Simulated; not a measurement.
Entries from a set of simulations; values are calculated unless marked as measured.

```json
{"subject": "Lattice dynamics of KF (Pm-3m)", "lattice_ang": [[3.0832, 0.0, 0.0], [0.0, 3.0832, 0.0], [0.0, 0.0, 3.0832]], "atoms": [["K", 0.0, 0.0, 0.0], ["F", 0.5, 0.5, 0.5]], "method": "DFT LDA, scalar-relativistic, plane waves, PAW; PAW set soft_1", "program": "unnamed code", "settings_of_one_run": "cutoff 420 eV, 8×8×8 k-mesh, 4×4×4 q-mesh, fixed occupations, PAW set soft 1", "cost": "6 runs, 48 s in all on 4 threads of Arm Neoverse V2, shared host (the runs of this entry)", "notes": "The PAW files were made for PBE and serve the other functionals too. With the macroscopic field of the longitudinal modes the top of the zone-centre spectrum lies at 337 cm⁻¹, against 181 cm⁻¹ without it. These are harmonic frequencies at zero temperature: anharmonic shifts, linewidths and thermal expansion are left out.", "results": {"space_group_after_relaxation_within_0p01_a": "Pm-3m", "volume_per_atom": "14.7 Å³", "gap_on_the_k_mesh": "7.22 eV", "highest_optical_mode_at_the_zone_centre_no_lo_to_term": "181 cm⁻¹", "top_of_the_zone_centre_spectrum_with_the_field": "337 cm⁻¹", "lowest_optical_zone_centre_mode": "181 cm⁻¹", "mean_high_frequency_dielectric_constant": "2.31", "mean_static_dielectric_constant": "8.02", "largest_born_charge_third_of_the_trace": "1.19 e", "lowest_mode_on_the_q_mesh_acoustic_modes_at_gamma_apart": "57.0 cm⁻¹", "highest_frequency_on_the_path_or_at_a_solved_wavevector": "337 cm⁻¹", "zero_point_energy_per_atom": "32.7 meV", "heat_capacity_at_300_k": "23.4 J/(mol atoms K)", "vibrational_entropy_at_300_k": "31.7 J/(mol atoms K)", "debye_temperature_second_moment": "344 K", "imaginary_modes_on_the_4x4x4_q_mesh": "none"}}
```

[Logs are printed without paths, hosts, clocks, repeated set-up lines and the standing remarks that a program may print on its own settings, such as how far it seeks lower states.]

[Hosts, paths, dates, database ids (printed as entryN), source tags and the programs' standing remarks are cut or masked in the printed files.]
